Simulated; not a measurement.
# Lattice dynamics of SiO2 (P3_221)

Task: relax SiO2 (P3_221), then find its harmonic phonons.

Method: DFT PBE, scalar-relativistic, plane waves, PAW; PAW set soft_1.

This is a report of a sequence of runs, with most program output left out.

**1. Set-up**

Symmetry: P3_221, No. 154, trigonal system. The conventional cell has a = 4.916 Å, b = 4.916 Å, c = 5.408 Å, α = 90.00°, β = 90.00°, γ = 120.00°. Nearest to Si lie 4 O at 1.61 Å. O has 2 Si at 1.61 Å nearest. Farther neighbours and most contacts between anions are not listed.

**2. Bringing the structure to rest**

The cell and atoms are relaxed, since residual forces and stress would shift the frequencies.

input.yaml reads:

```yaml
crystal:
  lattice:
    - [4.91636, 0.0, 0.0]
    - [-2.45818, 4.2576926541, 0.0]
    - [0.0, 0.0, 5.4084]
  atoms:
    - { symbol: Si, position: [0.46973, 0.0, 0.6666666667] }
    - { symbol: Si, position: [0.0, 0.46973, 0.3333333333] }
    - { symbol: Si, position: [0.53027, 0.53027, 0.0] }
    - { symbol: O, position: [0.41354, 0.26758, 0.78558] }
    - { symbol: O, position: [0.73242, 0.14596, 0.4522466667] }
    - { symbol: O, position: [0.85404, 0.58646, 0.1189133333] }
    - { symbol: O, position: [0.26758, 0.41354, 0.21442] }
    - { symbol: O, position: [0.14596, 0.73242, 0.5477533333] }
    - { symbol: O, position: [0.58646, 0.85404, 0.8810866667] }
kpoints:
  mp_grid: { grid: [6, 6, 4] }
hamiltonian:
  xc: pbe
  pseudopotentials: { kind: paw, paw: { folder: soft_1 } }
scf:
  occupations: { method: gaussian, width: 0.02 }
output:
  forces: true
  stress: true
  eigenvalues: true
  write_density: true
  write_potential: true
  elf: true
  volumetric_format: npy
relax:
  adjacent_minimum: "off"
  f_tol: 0.005
  max_steps: 80
  cell: { stress_tol: 0.05 }
```

On the command line:

```
> dft run input.yaml --threads 8 --pin off --max-ram 15360MiB --backend cpu --events-out ev --progress --plain --runs-dir out
```

It took 15 s on 8 threads of Arm Neoverse V1, shared host; peak memory 0.52 GiB; 1.8 min of CPU time.

Step by step:

| step | energy less that of the first step (eV) | largest force component (eV/Å) | pressure (GPa) | volume (Å³) |
| --- | --- | --- | --- | --- |
| 1 | 0.0000 | 0.3352 | 7.01 | 113.21 |
| 2 | -0.0586 | 0.1806 | 3.54 | 115.35 |
| 3 | -0.0777 | 0.0296 | 0.09 | 117.73 |
| 4 | -0.0790 | 0.0310 | 0.26 | 118.44 |
| 5 | -0.0785 | 0.0138 | -0.02 | 119.22 |
| 6 | -0.0785 | 0.0008 | 0.00 | 119.25 |
| 7 | -0.0972 | 0.0008 | 0.28 | 119.25 |
| 8 | -0.0964 | 0.0040 | 0.03 | 120.03 |
| 9 | -0.0959 | 0.0021 | -0.01 | 120.27 |
| 10* | -0.0985 | 0.0021 | 0.00 | 120.27 |

Relaxation steps marked * repeat the geometry before them on a plane-wave basis chosen anew for their cell, so energy and pressure can jump there. The log counts 2 steps on a newly chosen plane-wave basis, not all of them marked here; energy and pressure can jump at such steps.

Forces are held to the 6 operations that the run works with; a distortion that breaks them can't arise in this run.

| conventional cell, symmetrised | before | after | change |
| --- | --- | --- | --- |
| a (Å) | 4.916 | 5.021 | +2.1 % |
| b (Å) | 4.916 | 5.021 | +2.1 % |
| c (Å) | 5.408 | 5.509 | +1.9 % |
| volume (Å³/atom) | 12.58 | 13.36 | +6.2 % |

The atoms that moved most (Å, as changes of fractional coordinates times the final cell):

| atom | dx | dy | dz | length |
| --- | --- | --- | --- | --- |
| O9 | 0.027 | -0.055 | -0.049 | 0.078 |
| O6 | -0.061 | -0.004 | 0.049 | 0.078 |
| O7 | -0.061 | 0.004 | -0.049 | 0.078 |
| O4 | 0.034 | -0.051 | 0.049 | 0.078 |
| O5 | 0.027 | 0.055 | 0.049 | 0.078 |
| O8 | 0.034 | 0.051 | -0.049 | 0.078 |
| Si1 | 0.034 | 0.000 | 0.000 | 0.034 |
| Si2 | -0.017 | 0.029 | 0.000 | 0.034 |

A gap read on the k-mesh alone can miss the band edges.

This step gave:

| Property | Result |
| --- | --- |
| pressure | 0.001529 GPa |
| gap on the k-mesh | 5.684 eV |
| volume per atom | 13.36 Å³ |
| direct gap on mesh | 6.013 eV |

Valence density in the ac plane at fractional y = 0.159, with atoms of O within 0.2 Å of it. It is the smooth field of the valence electrons, not physical close to the nuclei.

Ten steps, logarithmic in the rise over the least value, from '_' (0.0 e/Å³) to '@' (7.3 e/Å³), each cell a mean:
```
____..::--==--::..__________
____..==****++--::....______
____::++##%%##++--::..______
____::==##%%##++--::....____
____..--++**++==------::..__
______..::------==++++==--..
________....::--++##%%##++::
..__________..--++%%@@@@**--
..____________::++%%@@%%**--
....__________..--++##**==::
........________..------::..
..::::..__________..........
....::..____________________
__......____________________
______........______________
```
Columns run along a (5.0 Å), rows up along c (5.5 Å). Atoms in or near the plane, at fractional coordinates: O at (0.74, 0.46).

ELF in the ac plane at fractional y = 0.159, with atoms of O within 0.2 Å of it. It is the smooth field of the valence electrons, not physical close to the nuclei.

Values, 15 rows by 14 columns, each cell a mean:
```
0.01 0.02 0.11 0.36 0.60 0.67 0.56 0.26 0.07 0.04 0.08 0.09 0.04 0.01
0.01 0.07 0.38 0.70 0.81 0.80 0.75 0.53 0.19 0.08 0.12 0.14 0.08 0.02
0.01 0.14 0.56 0.80 0.82 0.77 0.80 0.72 0.35 0.13 0.11 0.10 0.05 0.01
0.01 0.13 0.54 0.78 0.82 0.79 0.83 0.75 0.36 0.16 0.12 0.07 0.03 0.01
0.01 0.05 0.33 0.62 0.73 0.77 0.77 0.52 0.24 0.30 0.36 0.28 0.16 0.06
0.04 0.01 0.09 0.26 0.41 0.48 0.42 0.23 0.40 0.68 0.74 0.68 0.54 0.29
0.13 0.01 0.01 0.04 0.09 0.13 0.15 0.33 0.71 0.81 0.77 0.80 0.78 0.55
0.16 0.02 0.01 0.01 0.02 0.04 0.11 0.46 0.77 0.71 0.41 0.63 0.82 0.63
0.08 0.02 0.03 0.02 0.01 0.02 0.08 0.43 0.75 0.77 0.59 0.71 0.79 0.50
0.05 0.11 0.19 0.12 0.03 0.01 0.04 0.28 0.62 0.78 0.81 0.79 0.63 0.23
0.12 0.35 0.46 0.35 0.13 0.02 0.01 0.09 0.30 0.51 0.61 0.54 0.29 0.07
0.27 0.52 0.58 0.44 0.19 0.03 0.01 0.02 0.06 0.13 0.19 0.15 0.07 0.07
0.32 0.50 0.48 0.32 0.12 0.03 0.01 0.01 0.01 0.02 0.02 0.02 0.03 0.08
0.17 0.26 0.21 0.10 0.05 0.05 0.05 0.02 0.01 0.01 0.01 0.01 0.01 0.04
0.03 0.05 0.04 0.06 0.17 0.27 0.22 0.07 0.02 0.02 0.02 0.02 0.01 0.01
```
Columns run along a (5.0 Å), rows up along c (5.5 Å). Atoms in or near the plane, at fractional coordinates: O at (0.74, 0.46).

Electrostatic potential energy in the ac plane at fractional y = 0.159, with atoms of O within 0.2 Å of it. With pseudopotentials it is smooth inside the atoms' cores, unlike the true potential.

Ten even steps from '_' (-31 eV) to '@' (10 eV), each cell a mean:
```
@@@@@@@@@@@@@@@@@@@@@@@@@@@@
@@@@@@@@**==**%%%%@@@@@@@@@@
@@@@@@%%::__::**##%%%%@@@@@@
@@@@@@%%--__::====**%%@@@@@@
@@@@@@@@##++==....==##@@@@@@
@@@@@@@@@@%%++::::++##%%@@@@
@@@@@@@@@@%%##****--..::%%@@
@@@@@@@@@@@@%%%%**______==@@
@@@@@@@@@@@@@@@@##..____++@@
@@@@@@@@@@@@@@@@@@##==++%%@@
@@@@@@@@@@@@@@@@@@@@@@%%@@@@
@@@@@@@@@@@@@@@@@@@@@@@@@@@@
@@@@@@@@@@@@@@@@@@@@@@@@@@@@
@@@@@@@@@@@@@@@@@@@@@@@@@@@@
@@@@@@@@@@@@@@@@@@@@@@@@@@@@
```
Columns run along a (5.0 Å; values clipped at the 3rd and 97th percentile), rows up along c (5.5 Å). Atoms in or near the plane, at fractional coordinates: O at (0.74, 0.46).

In this step the volume went from 12.58 to 13.36 Å³/atom.

**3. Relaxing to small forces for the phonons**

Phonons need a cell at rest on their own settings, so the relaxation is repeated with tight tolerances on forces and stress on the k mesh and occupations of the first response run.

input.yaml reads:

```yaml
crystal:
  lattice:
    - [5.0207009776, 0.0, 0.0]
    - [-2.5103504888, 4.3480545914, 0.0]
    - [0.0, 0.0, 5.5092110346]
  atoms:
    - { symbol: Si, position: [0.4764686373, 0.0, 0.6666666667] }
    - { symbol: Si, position: [0.0, 0.4764686373, 0.3333333333] }
    - { symbol: Si, position: [0.5235313627, 0.5235313627, 0.0] }
    - { symbol: O, position: [0.4144326252, 0.2558798253, 0.7944680493] }
    - { symbol: O, position: [0.7441201747, 0.1585528, 0.461134716] }
    - { symbol: O, position: [0.8414472, 0.5855673748, 0.1278013826] }
    - { symbol: O, position: [0.2558798253, 0.4144326252, 0.2055319507] }
    - { symbol: O, position: [0.1585528, 0.7441201747, 0.538865284] }
    - { symbol: O, position: [0.5855673748, 0.8414472, 0.8721986174] }
kpoints:
  mp_grid: { grid: [6, 6, 4] }
hamiltonian:
  xc: pbe
  pseudopotentials: { kind: paw, paw: { folder: soft_1 } }
scf:
  occupations: { method: fixed }
output:
  forces: true
  stress: true
  eigenvalues: true
relax:
  adjacent_minimum: "off"
  f_tol: 0.001
  max_steps: 60
  cell: { stress_tol: 0.01 }
```

Run time: 7.3 s. Hardware: 8 threads; peak memory 0.51 GiB; 53 s of CPU time.

Little changed from the start: no atom moved by 0.005 Å and no cell edge by 0.1 %.

This step gave:

```
pressure        : 0.004319 GPa
volume per atom : 13.37 Å³
```

The largest force component left is 0.64 meV/Å and the pressure is 0.004 GPa, within the tolerances set. The cell now holds 13.37 Å³/atom.

**4. Zone-centre response**

The zone centre is the only wavevector solved here; it holds the modes that light can see, as far as symmetry allows. The response to a homogeneous field gives the Born charges and the dielectric tensor.

input.yaml reads:

```yaml
crystal:
  lattice:
    - [5.0215495491, 0.0, 0.0]
    - [-2.5107747746, 4.3487894759, 0.0]
    - [0.0, 0.0, 5.5103302823]
  atoms:
    - { symbol: Si, position: [0.4766166457, 0.0, 0.6666666667] }
    - { symbol: Si, position: [0.0, 0.4766166457, 0.3333333333] }
    - { symbol: Si, position: [0.5233833543, 0.5233833543, 0.0] }
    - { symbol: O, position: [0.4144663934, 0.2556065856, 0.7946851992] }
    - { symbol: O, position: [0.7443934144, 0.1588598078, 0.4613518658] }
    - { symbol: O, position: [0.8411401922, 0.5855336066, 0.1280185325] }
    - { symbol: O, position: [0.2556065856, 0.4144663934, 0.2053148008] }
    - { symbol: O, position: [0.1588598078, 0.7443934144, 0.5386481342] }
    - { symbol: O, position: [0.5855336066, 0.8411401922, 0.8719814675] }
kpoints:
  mp_grid: { grid: [6, 6, 4] }
hamiltonian:
  xc: pbe
  pseudopotentials: { kind: paw, paw: { folder: soft_1 } }
scf:
  occupations: { method: fixed }
output:
  eigenvalues: true
phonons:
  method: dfpt
  dielectric: true
  rigid_motions: translations
```

It took 48 s on 8 threads; peak memory 1.5 GiB; 6 min of CPU time.

Numbers from this step:

```yaml
sum_rule_residual_before_enforcement: 1.29e-4 eV/Å²
miss_of_the_charge_sum_rule: 2.13e-5 e
point_group: 32
highest_optical_mode_at_the_zone_centre_no_lo_to_term: 1132 cm⁻¹
lowest_optical_zone_centre_mode: 113.7 cm⁻¹
mean_high_frequency_dielectric_constant: 2.435
largest_born_charge_third_of_the_trace: 3.403 e
mean_static_dielectric_constant: 4.642
top_of_the_zone_centre_spectrum_with_the_field: 1202 cm⁻¹
```

Without the LO-TO term. Patterns of degenerate modes are one choice out of their space. Modes at Γ, with each element's share of the kinetic energy:

| mode | frequency (cm⁻¹) | symmetry | Si % | O % |
| --- | --- | --- | --- | --- |
| 1 | 0.0 | acoustic | 47 | 53 |
| 2 | 0.0 | acoustic | 47 | 53 |
| 3 | 0.0 | acoustic | 47 | 53 |
| 4 | 113.7 | E | 5 | 95 |
| 5 | 113.7 | E | 5 | 95 |
| 6 | 160.9 | A1 | 15 | 85 |
| 7 | 245.5 | E | 9 | 91 |
| 8 | 245.5 | E | 9 | 91 |
| 9 | 339.1 | A1 | 59 | 41 |
| 10 | 349.2 | A2 | 11 | 89 |
| 11 | 372.7 | E | 23 | 77 |
| 12 | 372.7 | E | 23 | 77 |
| 13 | 414.0 | E | 22 | 78 |
| 14 | 414.0 | E | 22 | 78 |
| 15 | 431.2 | A1 | 5 | 95 |
| 16 | 452.9 | A2 | 23 | 77 |
| 17 | 661.0 | E | 74 | 26 |
| 18 | 661.0 | E | 74 | 26 |
| 19 | 747.3 | A2 | 95 | 5 |
| 20 | 759.3 | E | 82 | 18 |
| 21 | 759.3 | E | 82 | 18 |
| 22 | 1029.7 | E | 24 | 76 |
| 23 | 1029.7 | E | 24 | 76 |
| 24 | 1035.3 | A2 | 24 | 76 |
| 25 | 1047.4 | A1 | 22 | 78 |
| 26 | 1132.0 | E | 14 | 86 |
| 27 | 1132.0 | E | 14 | 86 |

Displacements in mode 4 (113.7 cm⁻¹), the largest set to 1:
```
Si1  0.25 -0.08 -0.03
Si2 -0.21 -0.19  0.09
Si3 -0.07  0.26 -0.06
O4   0.69  0.53 -0.33
O5  -0.12 -0.62 -0.67
O6  -0.72  0.66  1.00
O7  -0.75 -0.20 -0.94
O8   0.49 -0.88  0.81
O9   0.46  0.53  0.12
```

Displacements in mode 6 (160.9 cm⁻¹), the largest set to 1:
```
Si1 -0.58  0.00  0.00
Si2  0.29 -0.51  0.00
Si3  0.29  0.51  0.00
O4  -0.29  0.99 -0.82
O5  -0.71 -0.74 -0.82
O6   1.00 -0.24 -0.82
O7   1.00  0.24  0.82
O8  -0.29 -0.99  0.82
O9  -0.71  0.74  0.82
```

Optical modes at the zone centre, without and with the macroscopic field of the longitudinal modes; each column is sorted by frequency, so a row need not hold one and the same mode. Modes with and without the field, by row:

| rank among optical modes | no field (cm⁻¹) | q along (1, 0, 0) (cm⁻¹) | q along (0, 0, 1) (cm⁻¹) |
| --- | --- | --- | --- |
| 1 | 113.7 | 113.7 | 113.7 |
| 2 | 113.7 | 113.7 | 113.7 |
| 3 | 160.9 | 160.9 | 160.9 |
| 4 | 245.5 | 245.5 | 245.5 |
| 5 | 245.5 | 246.4 | 245.5 |
| 6 | 339.1 | 339.1 | 339.1 |
| 7 | 349.2 | 349.2 | 369.6 |
| 8 | 372.7 | 372.7 | 372.7 |
| 9 | 372.7 | 379.6 | 372.7 |
| 10 | 414 | 414 | 414 |
| 11 | 414 | 431.2 | 414 |
| 12 | 431.2 | 452.9 | 431.2 |
| 13 | 452.9 | 472.1 | 510.7 |
| 14 | 661 | 661 | 661 |
| 15 | 661 | 662.4 | 661 |
| 16 | 747.3 | 747.3 | 754.1 |
| 17 | 759.3 | 759.3 | 759.3 |
| 18 | 759.3 | 770.5 | 759.3 |
| 19 | 1030 | 1030 | 1030 |
| 20 | 1030 | 1035 | 1030 |
| 21 | 1035 | 1047 | 1047 |
| 22 | 1047 | 1130 | 1132 |
| 23 | 1132 | 1132 | 1132 |
| 24 | 1132 | 1193 | 1202 |

Born charge (rows field, columns displacement) (e), principal values of the symmetric part by kind of site:

| atom | atoms with these values | low | middle | high | mean |
| --- | --- | --- | --- | --- | --- |
| Si1 | 3 | 3.01 | 3.47 | 3.72 | 3.40 |
| O4 | 6 | -2.95 | -1.13 | -1.02 | -1.70 |

In full for O4:

```
-1.32  0.56  0.39
 0.51 -2.04 -0.77
 0.34 -0.81 -1.74
```

High-frequency dielectric tensor:

```
2.43 0.00 0.00
0.00 2.43 0.00
0.00 0.00 2.45
```

Static dielectric tensor (ions relaxed, fixed cell):

```
4.56 0.00 0.00
0.00 4.56 0.00
0.00 0.00 4.79
```

Transverse modes. Infrared lines, with heights relative to the strongest:

| position (cm⁻¹) | label | relative intensity |
| --- | --- | --- |
| 114 | E | 0.0 |
| 161 | A1 | 0.0 |
| 246 | E | 0.3 |
| 339 | A1 | 0.0 |
| 349 | A2 | 5.5 |
| 373 | E | 6.0 |
| 414 | E | 20 |
| 431 | A1 | 0.0 |
| 453 | A2 | 11 |
| 661 | E | 0.8 |
| 747 | A2 | 2.2 |
| 759 | E | 7.9 |
| 1030 | E | 100 |
| 1035 | A2 | 53 |
| 1047 | A1 | 0.0 |
| 1132 | E | 0.7 |

Before it was imposed, the acoustic sum rule was missed by 1.3e-4 eV/Å² and the charge sum rule by 2.1e-5 e. Small misses are needed for a sound result but don't prove that mesh and cutoff are converged. The lowest optical mode is real, 114 cm⁻¹.

**5. What came out**

```json
{
 "space group after relaxation (within 0.01 Å)": "P3_221",
 "volume per atom": "13.4 Å³",
 "gap on the k-mesh": "5.68 eV",
 "highest optical mode at the zone centre (no LO-TO term)": "1132 cm⁻¹",
 "top of the zone-centre spectrum with the field": "1202 cm⁻¹",
 "lowest optical zone-centre mode": "114 cm⁻¹",
 "mean high-frequency dielectric constant": "2.44",
 "mean static dielectric constant": "4.64",
 "largest Born charge (third of the trace)": "3.40 e",
 "imaginary modes at Γ (the only wavevector solved)": "none"
}
```

The structure is stable against zone-centre distortions, since no mode there is imaginary; other wavevectors were not solved, so zone-boundary instabilities are untested. Without the field, the optical modes at Γ span 114 to 1132 cm⁻¹. No dispersion was computed. The highest mode in this list at Γ, 1132.0 cm⁻¹, is mostly motion of O (86 % of the kinetic energy). With the macroscopic field of the longitudinal modes the top of the zone-centre spectrum lies at 1202 cm⁻¹, against 1132 cm⁻¹ without it. Lattice motion raises the mean dielectric constant from 2.435 to 4.642. The strongest infrared line is at 1030 cm⁻¹. These are harmonic frequencies at zero temperature: anharmonic shifts, linewidths and thermal expansion are left out.

[Logs are printed without paths, hosts, clocks, repeated set-up lines and the standing remarks that a program may print on its own settings, such as how far it seeks lower states.]

[Hosts, paths, dates, database ids (printed as entryN), source tags and the programs' standing remarks are cut or masked in the printed files.]
